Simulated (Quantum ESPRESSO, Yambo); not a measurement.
# CaF2 (Fluorite): G0W0 in Yambo against the bands, part 2 of 2

Aim: move the bands of a G0W0 run on CaF2 (Fluorite) over a wide range.

Yambo 5.3.0; PBE and many-body steps on it, plane waves. Known limits of the many-body steps: not at the basis limit; coarse k mesh.

So far. Step 4 (133 bands): Against the run before, the gap moves by +0.070 eV.

### Step 5. 235 bands

Level of this step: G0W0 on PBE, plane waves, norm-conserving pseudopotentials (Yambo).

File gw4.in:

```
HF_and_locXC
gw0
dyson
ppa
em1d
rim_cut
RandQpts= 1000000
RandGvec= 1 RL
EXXRLvcs= 72 Ry
VXCRLvcs= 288 Ry
Chimod= "HARTREE"
% BndsRnXp
 1 | 235 |
%
NGsBlkXp= 15.5 Ry
% LongDrXp
 1 | 1 | 1 |
%
% GbndRnge
 1 | 235 |
%
DysSolver= "n"
ExtendOut
PPAPntXp= 27.21138 eV
% QPkrange
 7 | 7 | 11 | 14 |
 1 | 1 | 11 | 14 |
%
```

Run with:

```console
$ OMP_NUM_THREADS=1 mpirun -n 4 yambo -F gw4.in -J gw4 -C gw4 > gw4.log
```

Output:

```text
 Yambo, version 5.3.0

 [02] CORE Variables Setup
 =========================

  [... cell, symmetries and grids as in the set-up ...]

  [02.05] Energies & Occupations
  ==============================

  [X] === General ===
  [X] Electronic Temperature                        :  0.000000  0.000000 [eV K]
  [X] Bosonic    Temperature                        :  0.000000  0.000000 [eV K]
  [X] Finite Temperature mode                       : no
  [X] El. density                                   :  0.58914E+24 [cm-3]
[...]
QP @ state[ 1 ] b range                          :  11  14
   QP @ state[ 2 ] K range                          :   7   7
   QP @ state[ 2 ] b range                          :  11  14
   GF energies kind                                 : Perdew, Burke & Ernzerhof(X)+Perdew, Burke & Ernzerhof(C)
   GF WF`s kind                                     : Perdew, Burke & Ernzerhof(X)+Perdew, Burke & Ernzerhof(C)
   Xs energies kind                                 : Perdew, Burke & Ernzerhof(X)+Perdew, Burke & Ernzerhof(C)
   Xs WF`s kind                                     : Perdew, Burke & Ernzerhof(X)+Perdew, Burke & Ernzerhof(C)

 [11] Game Over & Game summary
```

This step gave:

```
G0W0 gap on the points computed              : 10.38 eV
starting gap on the mesh                     : 7.332 eV
k of the valence top                         : 0, -0.5, -0.5
k of the conduction bottom                   : 0, 0, 0
least direct G0W0 gap on the computed points : 10.70 eV
```

Against the run before, the gap moves by +0.104 eV.

### Step 6. 355 bands

gw5.in, as its differences from gw4.in of step 5:

```diff
@@ -12,3 +12,3 @@
 % BndsRnXp
- 1 | 235 |
+ 1 | 355 |
 %
@@ -19,3 +19,3 @@
 % GbndRnge
- 1 | 235 |
+ 1 | 355 |
 %
```

Run with:

```console
$ OMP_NUM_THREADS=1 mpirun -n 4 yambo -F gw5.in -J gw5 -C gw5 > gw5.log
```

Output:

```text
 Yambo, version 5.3.0

 [02] CORE Variables Setup
 =========================

  [... cell, symmetries and grids as in the set-up ...]

  [02.05] Energies & Occupations
  ==============================

  [X] === General ===
  [X] Electronic Temperature                        :  0.000000  0.000000 [eV K]
  [X] Bosonic    Temperature                        :  0.000000  0.000000 [eV K]
  [X] Finite Temperature mode                       : no
  [X] El. density                                   :  0.58914E+24 [cm-3]
[...]
QP @ state[ 1 ] b range                          :  11  14
   QP @ state[ 2 ] K range                          :   7   7
   QP @ state[ 2 ] b range                          :  11  14
   GF energies kind                                 : Perdew, Burke & Ernzerhof(X)+Perdew, Burke & Ernzerhof(C)
   GF WF`s kind                                     : Perdew, Burke & Ernzerhof(X)+Perdew, Burke & Ernzerhof(C)
   Xs energies kind                                 : Perdew, Burke & Ernzerhof(X)+Perdew, Burke & Ernzerhof(C)
   Xs WF`s kind                                     : Perdew, Burke & Ernzerhof(X)+Perdew, Burke & Ernzerhof(C)

 [11] Game Over & Game summary
```

Numbers from this step:

```yaml
g0w0_gap_on_the_points_computed: 10.44 eV
starting_gap_on_the_mesh: 7.332 eV
k_of_the_valence_top: 0, -0.5, -0.5
k_of_the_conduction_bottom: 0, 0, 0
least_direct_g0w0_gap_on_the_computed_points: 10.76 eV
```

Against the run before, the gap moves by +0.058 eV.

### Step 7. 492 bands

gw6.in, as its differences from gw5.in of step 6:

```diff
@@ -12,3 +12,3 @@
 % BndsRnXp
- 1 | 355 |
+ 1 | 492 |
 %
@@ -19,3 +19,3 @@
 % GbndRnge
- 1 | 355 |
+ 1 | 492 |
 %
```

Run with:

```console
$ OMP_NUM_THREADS=1 mpirun -n 4 yambo -F gw6.in -J gw6 -C gw6 > gw6.log
```

Output:

```text
 Yambo, version 5.3.0

 [02] CORE Variables Setup
 =========================

  [... cell, symmetries and grids as in the set-up ...]

  [02.05] Energies & Occupations
  ==============================

  [X] === General ===
  [X] Electronic Temperature                        :  0.000000  0.000000 [eV K]
  [X] Bosonic    Temperature                        :  0.000000  0.000000 [eV K]
  [X] Finite Temperature mode                       : no
  [X] El. density                                   :  0.58914E+24 [cm-3]
[...]
QP @ state[ 1 ] b range                          :  11  14
   QP @ state[ 2 ] K range                          :   7   7
   QP @ state[ 2 ] b range                          :  11  14
   GF energies kind                                 : Perdew, Burke & Ernzerhof(X)+Perdew, Burke & Ernzerhof(C)
   GF WF`s kind                                     : Perdew, Burke & Ernzerhof(X)+Perdew, Burke & Ernzerhof(C)
   Xs energies kind                                 : Perdew, Burke & Ernzerhof(X)+Perdew, Burke & Ernzerhof(C)
   Xs WF`s kind                                     : Perdew, Burke & Ernzerhof(X)+Perdew, Burke & Ernzerhof(C)

 [11] Game Over & Game summary
```

Numbers from this step:

- G0W0 gap on the points computed: 10.47 eV
- starting gap on the mesh: 7.332 eV
- k of the valence top: 0, -0.5, -0.5
- k of the conduction bottom: 0, 0, 0
- least direct G0W0 gap on the computed points: 10.79 eV

Against the run before, the gap moves by +0.030 eV.

### Step 8. Side by side

| run | mesh | bands | screening cutoff (eV) | DFT gap (eV) | gap on the mesh (eV) | direct (eV) |
| --- | --- | --- | --- | --- | --- | --- |
| 39 bands | 4×4×4 | 39 | 210.9 | 7.332 | 10.304 | 10.638 |
| 72 bands | 4×4×4 | 72 | 210.9 | 7.332 | 10.207 | 10.537 |
| 133 bands | 4×4×4 | 133 | 210.9 | 7.332 | 10.278 | 10.602 |
| 235 bands | 4×4×4 | 235 | 210.9 | 7.332 | 10.382 | 10.702 |
| 355 bands | 4×4×4 | 355 | 210.9 | 7.332 | 10.440 | 10.757 |
| 492 bands | 4×4×4 | 492 | 210.9 | 7.332 | 10.470 | 10.787 |

### Step 9. What came out

| Property | Result |
| --- | --- |
| 39 bands | 10.304 eV |
| 72 bands | 10.207 eV |
| 133 bands | 10.278 eV |
| 235 bands | 10.382 eV |
| 355 bands | 10.440 eV |
| 492 bands | 10.470 eV |
| known limits | not at the basis limit; coarse k mesh |

**Reading.** The setting moved: bands. From 39 bands to 492 bands the gap moves by +0.17 eV, not steadily: it passes through 10.21 eV. The last step still moves it by +0.030 eV. Bands and screening cutoff are coupled, so a series along one setting does not show full convergence. Bands and cutoff are finite, so the gap is not at the basis limit. The miss can reach some tenths of an eV and take either sign; the mesh is an error of its own. In the G0W0 runs levels were corrected at 2 k points alone, so a gap called «on the mesh» is the least over those, and an edge elsewhere would be missed. The 4×4×4 mesh is coarse for this cell, which bears on the long-range parts of exchange and screening.

[Paths, hosts, dates, memory and timing lines, banners, echoed tables and standing remarks are left out of the program output.]

[Logs are printed without paths, hosts, clocks, repeated set-up lines and the standing remarks that a program may print on its own settings, such as how far it seeks lower states.]

[Runs of the session that timed out or met a known fault of the program may be left out.]

[Hosts, paths, dates, database ids (printed as entryN), source tags and the programs' standing remarks are cut or masked in the printed files.]

[This study's Quantum ESPRESSO runs used version 7.5.]
